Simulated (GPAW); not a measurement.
## Near-edge structure at the F K edge of CaF2 (Fluorite, Fm-3m)

Aim: the near-edge shape at the F K edge of CaF2 (Fluorite, Fm-3m), and what the core hole does to it.

Program: GPAW 26.7.0. Level of theory: X-ray absorption from dipole matrix elements to empty bands, plane-wave PAW PBE. Results are calculated unless marked as measured.

Most raw output is cut from this account.

### 1. Set-up

It takes space group Fm-3m (No. 225, cubic). The conventional cell has a = 5.462 Å, b = 5.462 Å, c = 5.462 Å, α = 90.00°, β = 90.00°, γ = 90.00°. Ca has 8 F at 2.37 Å nearest. Nearest to F lie 4 Ca at 2.37 Å. Farther neighbours and most contacts between anions are not listed.

### 2. The field without a hole

A plain self-consistent run shows whether there is a gap, which decides the set-up of the core-hole run.

File scf.py:

```python
import numpy as np
from ase import Atoms
from ase.parallel import parprint, paropen
from gpaw import GPAW, PW, FermiDirac, Mixer, MixerDif, setup_paths
from gpaw.test import gen
setup_paths.insert(0, '.')
gen('F', name='nch1s', xcname='PBE', corehole=(1, 0, 0), write_xml=True)
from gpaw.mpi import world
world.barrier()

atoms = Atoms('CaF2',
    cell=[[0, 2.731, 2.731],
     [2.731, 0, 2.731],
     [2.731, 2.731, 0]],
    scaled_positions=[[0, 0, 0],
     [0.75, 0.75, 0.75],
     [0.25, 0.25, 0.25]],
    pbc=True)
atoms.calc = calc = GPAW(legacy_gpaw=True, mode=PW(500, force_complex_dtype=True), xc='PBE', setups={1: 'nch1s'},
    kpts={'size': (8, 8, 8), 'gamma': True}, occupations=FermiDirac(0.05),
    charge=0, mixer=Mixer(0.1, 5, 50), maxiter=150,
    convergence={'density': 0.0001, 'eigenstates': 1e-6}, txt='scf.txt')
energy = atoms.get_potential_energy() + calc.get_reference_energy()
ef = calc.get_fermi_level()
out = dict(energy=energy, fermi=ef, forces=atoms.get_forces().tolist())
parprint(f'all-electron energy {energy:.4f} eV, Fermi level {ef:.4f} eV')
ev = np.array([[calc.get_eigenvalues(k, s) for k in range(len(calc.get_ibz_k_points()))] for s in range(calc.get_number_of_spins())])
out['homo'], out['lumo'], out['counts'] = ev[ev < ef].max(), ev[ev > ef].min(), sorted(set((ev < ef).sum((0, 2)).tolist()))
out['filled'] = (ev[:, 0] < ef).sum(1).tolist()
import json
with paropen('out.json', 'w') as f:
    json.dump(out, f)
```

Launch:

```
$ OMP_NUM_THREADS=1 mpirun -n 4 gpaw python scf.py
```

It took 4 s on 4 MPI ranks of Intel Xeon 6975P-C (Granite Rapids), shared host; peak memory 0.17 GiB.

The mesh shows a gap of 7.28 eV, so the hole is first treated in a charged cell, without the excited electron.

### 3. Spectrum without a core hole, F atom 2

This cheap baseline ignores the attraction of the hole: it shows the absorber's empty states as they are in the ground state. The data set with a hole of occupation 0 only carries the core orbital.

The absorber has 4 Ca at 2.37 Å (tetrahedral, site symmetry -43m).

File xas.py:

```python
import numpy as np
from ase import Atoms
from ase.parallel import parprint, paropen
from gpaw import GPAW, PW, FermiDirac, Mixer, MixerDif, setup_paths
from gpaw.test import gen
setup_paths.insert(0, '.')
gen('F', name='nch1s', xcname='PBE', corehole=(1, 0, 0), write_xml=True)
from gpaw.mpi import world
world.barrier()

atoms = Atoms('CaF2',
    cell=[[0, 2.731, 2.731],
     [2.731, 0, 2.731],
     [2.731, 2.731, 0]],
    scaled_positions=[[0, 0, 0],
     [0.75, 0.75, 0.75],
     [0.25, 0.25, 0.25]],
    pbc=True)
atoms.calc = calc = GPAW(legacy_gpaw=True, mode=PW(500, force_complex_dtype=True), xc='PBE', setups={1: 'nch1s'},
    kpts={'size': (8, 8, 8), 'gamma': True}, occupations=FermiDirac(0.02),
    charge=0, mixer=Mixer(0.1, 5, 50), maxiter=150,
    convergence={'density': 0.0001, 'eigenstates': 1e-6}, txt='scf.txt')
energy = atoms.get_potential_energy() + calc.get_reference_energy()
ef = calc.get_fermi_level()
out = dict(energy=energy, fermi=ef, forces=atoms.get_forces().tolist())
parprint(f'all-electron energy {energy:.4f} eV, Fermi level {ef:.4f} eV')
ev = np.array([[calc.get_eigenvalues(k, s) for k in range(len(calc.get_ibz_k_points()))] for s in range(calc.get_number_of_spins())])
out['homo'], out['lumo'], out['counts'] = ev[ev < ef].max(), ev[ev > ef].min(), sorted(set((ev < ef).sum((0, 2)).tolist()))
out['filled'] = (ev[:, 0] < ef).sum(1).tolist()

from ase.units import Ha
from gpaw.xas import dipole_matrix_elements
nb = int(calc.get_number_of_electrons() / 2) + 28
top = nb
nscf = calc.fixed_density(kpts={'size': (7, 7, 7), 'gamma': True},
    convergence={'eigenstates': 1.0}, txt='nscf.txt')
nscf.diagonalize_full_hamiltonian(nbands=nb)
cell = atoms.cell.array
ops = [cell.T @ U.T @ np.linalg.inv(cell.T) for U in nscf.wfs.kd.symmetry.op_scc]
filled = [12]  # bands filled in the ground state, by spin
E = np.arange(-25, 34, 0.1)
fwhm = np.interp(E, [4, 25], [0.9, 3.5])
Y, X, zero, highest = 0, 0, 1e9, 1e9
for spin in range(nscf.get_number_of_spins()):
    wfs = nscf.wfs
    mine = wfs.bd.get_slice()  # this rank's bands
    A = dipole_matrix_elements(wfs.setups[1])
    eps = np.zeros((wfs.kd.nibzkpts, nb))
    d = np.zeros((3, A.shape[1], wfs.kd.nibzkpts, nb), complex)
    for kpt in wfs.kpt_u:
        if kpt.s == spin and 1 in kpt.P_ani:
            eps[kpt.k, mine] = kpt.eps_n * Ha
            d[:, :, kpt.k, mine] = (kpt.weight * wfs.nspins / 2) ** 0.5 * np.inner(A, kpt.P_ani[1])
    world.sum(eps)
    world.sum(d)
    T = np.einsum('amkn,bmkn->abkn', d, d.conj()).real
    T = sum(np.einsum('ai,ijkn,bj->abkn', R, T, R) for R in ops) / len(ops)
    empty = np.ones_like(eps, bool) & (np.arange(nb) >= filled[spin])
    zero, highest = min(zero, eps[empty].min()), min(highest, eps[:, top - 1].min())
    lines = [(eps, T, empty)] if spin == 0 else lines + [(eps, T, empty)]
for eps, T, empty in lines:
    f = np.einsum('aakn->akn', T).reshape(3, -1)
    x = eps.ravel() - zero
    w = np.interp(x, E, fwhm) / 2.35482
    g = np.exp(-0.5 * ((E[:, None] - x) / w) ** 2) / (w * (2 * np.pi) ** 0.5)
    Y = Y + (f * empty.ravel()) @ g.T
    X = X + (f * ~empty.ravel()) @ g.T
out.update(E=E.round(2).tolist(), xas=Y.tolist(), xes=X.tolist(), zero=zero, valid=highest - zero, nk=len(eps), nb=nb)
for i in range(0, len(E), 10):
    parprint(f'{E[i]:7.2f}', *(f'{v:10.3e}' for v in Y[:, i]))
import json
with paropen('out.json', 'w') as f:
    json.dump(out, f)
```

Launch:

```
$ OMP_NUM_THREADS=1 mpirun -n 4 gpaw python xas.py
```

Run time: 11 s. Hardware: 4 MPI ranks; peak memory 0.3 GiB.

The F K spectrum, F atom 2, no core hole (energy from the lowest empty level; intensity scaled to a mean of 1 over the first 20 eV):

| E (eV) | intensity |
| --- | --- |
| -2.0 | 0.00 |
| -1.5 | 0.00 |
| -1.0 | 0.00 |
| -0.5 | 0.00 |
| 0.0 | 0.02 |
| 0.5 | 0.27 |
| 1.0 | 1.07 |
| 1.5 | 1.28 |
| 2.0 | 0.82 |
| 2.5 | 0.87 |
| 3.0 | 1.49 |
| 3.5 | 2.63 |
| 4.0 | 2.08 |
| 4.5 | 0.83 |
| 5.0 | 0.49 |
| 5.5 | 0.46 |
| 6.0 | 0.45 |
| 6.5 | 0.67 |
| 7.0 | 1.02 |
| 7.5 | 1.19 |
| 8.0 | 1.14 |
| 8.5 | 1.05 |
| 9.0 | 1.05 |
| 9.5 | 1.22 |
| 10.0 | 1.40 |
| 10.5 | 1.41 |
| 11.0 | 1.25 |
| 11.5 | 1.07 |
| 12.0 | 0.92 |
| 12.5 | 0.82 |
| 13.0 | 0.75 |
| 13.5 | 0.74 |
| 14.0 | 0.77 |
| 14.5 | 0.81 |
| 15.0 | 0.84 |
| 15.5 | 0.86 |
| 16.0 | 0.89 |
| 16.5 | 0.94 |
| 17.0 | 1.00 |
| 17.5 | 1.05 |
| 18.0 | 1.07 |
| 18.5 | 1.04 |
| 19.0 | 0.95 |
| 19.5 | 0.85 |
| 20.0 | 0.73 |
| 20.5 | 0.61 |
| 21.0 | 0.51 |
| 21.5 | 0.43 |
| 22.0 | 0.37 |
| 22.5 | 0.34 |
| 23.0 | 0.33 |
| 23.5 | 0.34 |
| 24.0 | 0.37 |
| 24.5 | 0.42 |
| 25.0 | 0.48 |
| 25.5 | 0.55 |
| 26.0 | 0.62 |
| 26.5 | 0.70 |
| 27.0 | 0.79 |
| 27.5 | 0.88 |
| 28.0 | 0.97 |
| 28.5 | 1.06 |
| 29.0 | 1.12 |
| 29.5 | 1.15 |
| 30.0 | 1.16 |
| 30.5 | 1.17 |

Main maxima below 24 eV (height): 1.3 eV (1.36), 3.6 eV (2.71), 7.6 eV (1.19), 10.3 eV (1.43) and 17.9 eV (1.07). A K edge sees empty p states on the absorber.

The same matrix elements for filled bands give the F K emission of F atom 2 (ground-state approximation; energy from the lowest empty level, largest value 1):

| E (eV) | emission |
| --- | --- |
| -24.00 | 0.00 |
| -23.25 | 0.00 |
| -22.50 | 0.00 |
| -21.75 | 0.00 |
| -21.00 | 0.00 |
| -20.25 | 0.00 |
| -19.50 | 0.00 |
| -18.75 | 0.00 |
| -18.00 | 0.00 |
| -17.25 | 0.00 |
| -16.50 | 0.00 |
| -15.75 | 0.00 |
| -15.00 | 0.00 |
| -14.25 | 0.00 |
| -13.50 | 0.00 |
| -12.75 | 0.00 |
| -12.00 | 0.00 |
| -11.25 | 0.00 |
| -10.50 | 0.01 |
| -9.75 | 0.29 |
| -9.00 | 0.87 |
| -8.25 | 0.88 |
| -7.50 | 0.81 |
| -6.75 | 0.08 |
| -6.00 | 0.00 |
| -5.25 | 0.00 |
| -4.50 | 0.00 |
| -3.75 | 0.00 |
| -3.00 | 0.00 |
| -2.25 | 0.00 |
| -1.50 | 0.00 |
| -0.75 | 0.00 |
| 0.00 | 0.00 |
| 0.75 | 0.00 |
| 1.50 | 0.00 |
| 2.25 | 0.00 |
| 3.00 | 0.00 |

Emission maxima: -7.8 eV (1.00).

### 4. Supercell without a hole, the energy reference

The photon energy needs a difference of total energies, so the cell and mesh of the coming hole run are first run without a hole.

scf.py, as its differences from that of step 2:

```diff
@@ -10,12 +10,21 @@
 
-atoms = Atoms('CaF2',
-    cell=[[0, 2.731, 2.731],
-     [2.731, 0, 2.731],
-     [2.731, 2.731, 0]],
+atoms = Atoms('Ca4F8',
+    cell=[[0, -5.462, 0],
+     [-5.462, 0, 0],
+     [0, 0, -5.462]],
     scaled_positions=[[0, 0, 0],
+     [0.5, 0, 0.5],
+     [0, 0.5, 0.5],
+     [0.5, 0.5, 0],
+     [0.25, 0.25, 0.25],
+     [0.75, 0.25, 0.75],
+     [0.25, 0.75, 0.75],
+     [0.75, 0.75, 0.25],
      [0.75, 0.75, 0.75],
-     [0.25, 0.25, 0.25]],
+     [0.25, 0.75, 0.25],
+     [0.75, 0.25, 0.25],
+     [0.25, 0.25, 0.75]],
     pbc=True)
-atoms.calc = calc = GPAW(legacy_gpaw=True, mode=PW(500, force_complex_dtype=True), xc='PBE', setups={1: 'nch1s'},
-    kpts={'size': (8, 8, 8), 'gamma': True}, occupations=FermiDirac(0.05),
+atoms.calc = calc = GPAW(legacy_gpaw=True, mode=PW(500, force_complex_dtype=True), xc='PBE', setups={4: 'nch1s'},
+    kpts={'size': (4, 4, 4), 'gamma': True}, occupations=FermiDirac(0.02),
     charge=0, mixer=Mixer(0.1, 5, 50), maxiter=150,
```

Launch:

```
$ OMP_NUM_THREADS=1 mpirun -n 4 gpaw python scf.py
```

The job ended after 14 s (4 MPI ranks; peak memory 0.26 GiB; 54 s of CPU time).

Reference energy: -95824.546 eV with the cores included.

### 5. Spectrum with FCH, F atom 2

The holes are 5.5 Å apart. In GPAW the data set carries the hole's charge, so charge=0 means a charged cell and charge=-1 a neutral one. The excited electron is left out and a uniform background balances the charge. After the field has converged, empty bands are computed with the density fixed and the dipole matrix elements are summed.

xas.py, as its differences from that of step 3:

```diff
@@ -6,3 +6,3 @@
 setup_paths.insert(0, '.')
-gen('F', name='nch1s', xcname='PBE', corehole=(1, 0, 0), write_xml=True)
+gen('F', name='fch1s', xcname='PBE', corehole=(1, 0, 1), write_xml=True)
 from gpaw.mpi import world
@@ -10,12 +10,21 @@
 
-atoms = Atoms('CaF2',
-    cell=[[0, 2.731, 2.731],
-     [2.731, 0, 2.731],
-     [2.731, 2.731, 0]],
+atoms = Atoms('Ca4F8',
+    cell=[[0, -5.462, 0],
+     [-5.462, 0, 0],
+     [0, 0, -5.462]],
     scaled_positions=[[0, 0, 0],
+     [0.5, 0, 0.5],
+     [0, 0.5, 0.5],
+     [0.5, 0.5, 0],
+     [0.25, 0.25, 0.25],
+     [0.75, 0.25, 0.75],
+     [0.25, 0.75, 0.75],
+     [0.75, 0.75, 0.25],
      [0.75, 0.75, 0.75],
-     [0.25, 0.25, 0.25]],
+     [0.25, 0.75, 0.25],
+     [0.75, 0.25, 0.25],
+     [0.25, 0.25, 0.75]],
     pbc=True)
-atoms.calc = calc = GPAW(legacy_gpaw=True, mode=PW(500, force_complex_dtype=True), xc='PBE', setups={1: 'nch1s'},
-    kpts={'size': (8, 8, 8), 'gamma': True}, occupations=FermiDirac(0.02),
+atoms.calc = calc = GPAW(legacy_gpaw=True, mode=PW(500, force_complex_dtype=True), xc='PBE', setups={4: 'fch1s'},
+    kpts={'size': (4, 4, 4), 'gamma': True}, occupations=FermiDirac(0.02),
     charge=0, mixer=Mixer(0.1, 5, 50), maxiter=150,
@@ -32,11 +41,10 @@
 from gpaw.xas import dipole_matrix_elements
-nb = int(calc.get_number_of_electrons() / 2) + 28
-top = nb
-nscf = calc.fixed_density(kpts={'size': (7, 7, 7), 'gamma': True},
-    convergence={'eigenstates': 1.0}, txt='nscf.txt')
-nscf.diagonalize_full_hamiltonian(nbands=nb)
+nb = int(calc.get_number_of_electrons() / 2) + 100
+top, nb = nb, nb + 8 + nb // 12
+nscf = calc.fixed_density(kpts={'size': (4, 4, 4), 'gamma': True}, nbands=nb,
+    convergence={'bands': top, 'eigenstates': 5e-3}, maxiter=60, txt='nscf.txt')
 cell = atoms.cell.array
 ops = [cell.T @ U.T @ np.linalg.inv(cell.T) for U in nscf.wfs.kd.symmetry.op_scc]
-filled = [12]  # bands filled in the ground state, by spin
-E = np.arange(-25, 34, 0.1)
+filled = [48]  # bands filled in the ground state, by spin
+E = np.arange(-6, 34, 0.1)
 fwhm = np.interp(E, [4, 25], [0.9, 3.5])
@@ -46,3 +54,3 @@
     mine = wfs.bd.get_slice()  # this rank's bands
-    A = dipole_matrix_elements(wfs.setups[1])
+    A = dipole_matrix_elements(wfs.setups[4])
     eps = np.zeros((wfs.kd.nibzkpts, nb))
@@ -50,5 +58,5 @@
     for kpt in wfs.kpt_u:
-        if kpt.s == spin and 1 in kpt.P_ani:
+        if kpt.s == spin and 4 in kpt.P_ani:
             eps[kpt.k, mine] = kpt.eps_n * Ha
-            d[:, :, kpt.k, mine] = (kpt.weight * wfs.nspins / 2) ** 0.5 * np.inner(A, kpt.P_ani[1])
+            d[:, :, kpt.k, mine] = (kpt.weight * wfs.nspins / 2) ** 0.5 * np.inner(A, kpt.P_ani[4])
     world.sum(eps)
```

Launch:

```
$ OMP_NUM_THREADS=1 mpirun -n 4 gpaw python xas.py
```

Run time: 34 s. Hardware: 4 MPI ranks; peak memory 0.35 GiB; 2.3 min of CPU time.

The F K spectrum, F atom 2, full core hole (charged cell) (energy from the lowest empty level; intensity scaled to a mean of 1 over the first 20 eV):

| E (eV) | intensity |
| --- | --- |
| -2.0 | 0.00 |
| -1.4 | 0.00 |
| -0.8 | 0.00 |
| -0.2 | 0.01 |
| 0.4 | 0.14 |
| 1.0 | 1.22 |
| 1.6 | 2.08 |
| 2.2 | 0.98 |
| 2.8 | 1.54 |
| 3.4 | 2.61 |
| 4.0 | 1.26 |
| 4.6 | 0.39 |
| 5.2 | 0.45 |
| 5.8 | 0.44 |
| 6.4 | 0.67 |
| 7.0 | 1.35 |
| 7.6 | 1.57 |
| 8.2 | 1.19 |
| 8.8 | 0.97 |
| 9.4 | 1.07 |
| 10.0 | 1.21 |
| 10.6 | 1.17 |
| 11.2 | 0.96 |
| 11.8 | 0.79 |
| 12.4 | 0.75 |
| 13.0 | 0.77 |
| 13.6 | 0.77 |
| 14.2 | 0.77 |
| 14.8 | 0.79 |
| 15.4 | 0.81 |
| 16.0 | 0.83 |
| 16.6 | 0.89 |
| 17.2 | 0.99 |
| 17.8 | 1.07 |
| 18.4 | 1.03 |
| 19.0 | 0.89 |
| 19.6 | 0.72 |
| 20.2 | 0.59 |
| 20.8 | 0.50 |
| 21.4 | 0.44 |
| 22.0 | 0.42 |
| 22.6 | 0.42 |
| 23.2 | 0.46 |
| 23.8 | 0.54 |
| 24.4 | 0.67 |
| 25.0 | 0.82 |
| 25.6 | 0.98 |
| 26.2 | 1.14 |
| 26.8 | 1.28 |
| 27.4 | 1.40 |
| 28.0 | 1.48 |
| 28.6 | 1.52 |
| 29.2 | 1.51 |

Main maxima below 24 eV (height): 1.5 eV (2.16), 3.4 eV (2.61), 7.5 eV (1.60), 10.2 eV (1.22) and 17.9 eV (1.07). 

The hole costs E(hole) − E(ground) = 688.05 eV, and the lowest empty level of the hole cell on the spectrum's mesh lies at 8.03 eV, which puts the zero at 696.07 eV. One term is added: -9.97 eV, since the hole is spin-paired here and a spin-polarised one costs that much less in the free atom (computed apart). The photon energy is then 686.10 eV. The functional and the charged cell's background leave an error of a few eV in such absolute values.

### 6. Excitation energy, F atom 2

With the excited electron kept in the cell the system stays neutral, and the energy difference is an excitation energy by itself. In a small cell that electron takes up a good share of the lowest empty band, or all of one, which shifts the value from the true onset.

Changed against the first core-hole run: core hole to XCH, with the smearing that suits a partly filled band.

scf.py, as its differences from that of step 4:

```diff
@@ -6,3 +6,3 @@
 setup_paths.insert(0, '.')
-gen('F', name='nch1s', xcname='PBE', corehole=(1, 0, 0), write_xml=True)
+gen('F', name='fch1s', xcname='PBE', corehole=(1, 0, 1), write_xml=True)
 from gpaw.mpi import world
@@ -27,5 +27,5 @@
     pbc=True)
-atoms.calc = calc = GPAW(legacy_gpaw=True, mode=PW(500, force_complex_dtype=True), xc='PBE', setups={4: 'nch1s'},
-    kpts={'size': (4, 4, 4), 'gamma': True}, occupations=FermiDirac(0.02),
-    charge=0, mixer=Mixer(0.1, 5, 50), maxiter=150,
+atoms.calc = calc = GPAW(legacy_gpaw=True, mode=PW(500, force_complex_dtype=True), xc='PBE', setups={4: 'fch1s'},
+    kpts={'size': (4, 4, 4), 'gamma': True}, occupations=FermiDirac(0.04),
+    charge=-1, mixer=Mixer(0.1, 5, 50), maxiter=150,
     convergence={'density': 0.0001, 'eigenstates': 1e-6}, txt='scf.txt')
```

Launch:

```
$ OMP_NUM_THREADS=1 mpirun -n 4 gpaw python scf.py
```

The job ended after 16 s (4 MPI ranks; peak memory 0.25 GiB; 62 s of CPU time).

The total-energy difference is 696.74 eV. With the free-atom term of -9.97 eV for this edge, the photon energy is 686.77 eV.

### 7. What the core hole does

Both curves are counted from their own zero, so only the shift of weight within the empty states shows.

| E (eV) | no hole | FCH |
| --- | --- | --- |
| -2.0 | 0.00 | 0.00 |
| -1.0 | 0.00 | 0.00 |
| 0.0 | 0.02 | 0.02 |
| 1.0 | 1.07 | 1.22 |
| 2.0 | 0.82 | 1.26 |
| 3.0 | 1.49 | 2.00 |
| 4.0 | 2.08 | 1.26 |
| 5.0 | 0.49 | 0.41 |
| 6.0 | 0.45 | 0.46 |
| 7.0 | 1.02 | 1.35 |
| 8.0 | 1.14 | 1.33 |
| 9.0 | 1.05 | 0.98 |
| 10.0 | 1.40 | 1.21 |
| 11.0 | 1.25 | 1.03 |
| 12.0 | 0.92 | 0.76 |
| 13.0 | 0.75 | 0.77 |
| 14.0 | 0.77 | 0.77 |
| 15.0 | 0.84 | 0.80 |
| 16.0 | 0.89 | 0.83 |
| 17.0 | 1.00 | 0.96 |
| 18.0 | 1.07 | 1.07 |
| 19.0 | 0.95 | 0.89 |
| 20.0 | 0.73 | 0.63 |
| 21.0 | 0.51 | 0.48 |
| 22.0 | 0.37 | 0.42 |
| 23.0 | 0.33 | 0.44 |
| 24.0 | 0.37 | 0.58 |
| 25.0 | 0.48 | 0.82 |
| 26.0 | 0.62 | 1.09 |
| 27.0 | 0.79 | 1.33 |
| 28.0 | 0.97 | 1.48 |
| 29.0 | 1.12 | 1.52 |

With each curve scaled to its own mean, the area from −2 to 6 eV with the hole is 6.6 against 6.3, and the centre of weight from −1 to 20 eV moves by -0.4 eV (first and strongest maxima below 20 eV: 1.3 eV (1.36), 3.6 eV (2.71) and 10.3 eV (1.43) without the hole, 1.5 eV (2.16), 3.4 eV (2.61) and 7.5 eV (1.60) with it); the shape changes all the same, by 24 % r.m.s.

### 8. Summary of results

| Item | Value |
| --- | --- |
| absorber and edge | F K, atom 2 of the ground-state input (counted from 1) |
| surroundings | 4 Ca at 2.37 Å (tetrahedral, site symmetry -43m) |
| highest intensity below 16 eV | 3.4 eV above the zero, height 2.61 |
| photon energy of the zero, with the added terms | 686.1 eV (raw 696.1 eV; uncertain by a few eV) |

In words: The F K edge of atom 2, with 4 Ca at 2.37 Å (tetrahedral, site symmetry -43m), has its highest intensity of the first 16 eV at 3.4 eV above the zero, near 690 eV in photon energy (uncertain by a few eV), 2.6 times the mean level of the first 20 eV (Gaussian full width 0.9 eV up to 4 eV, rising linearly to 3.5 eV at 25 eV). With each curve scaled to its own mean, the area from −2 to 6 eV with the hole is 6.6 against 6.3, and the centre of weight from −1 to 20 eV moves by -0.4 eV (first and strongest maxima below 20 eV: 1.3 eV (1.36), 3.6 eV (2.71) and 10.3 eV (1.43) without the hole, 1.5 eV (2.16), 3.4 eV (2.61) and 7.5 eV (1.60) with it); the shape changes all the same, by 24 % r.m.s. The neutral-cell energy lies +0.7 eV from the charged-cell zero, a gap made of the charged-cell error and of where the added electron settles. The holes are only 5.5 Å apart, so the shape is probably not converged with cell size; no larger cell was run here. The mesh is coarse (0.29 Å⁻¹ between points), so small maxima may be mesh ripples. The structure is a published determination, not relaxed.

[Logs are printed without paths, hosts, clocks, repeated set-up lines and the standing remarks that a program may print on its own settings, such as how far it seeks lower states.]

[Hosts, paths, dates, database ids (printed as entryN), source tags and the programs' standing remarks are cut or masked in the printed files.]

[Lists of maxima count a maximum above −3 eV only where it reaches 4 % of the highest in the window and stands out from its surroundings by 2 % of it (1.5 % where it reaches 55 %); shoulders and weaker maxima are passed over, and of the rest the first, up to two pre-edge ones and the few strongest are named.]
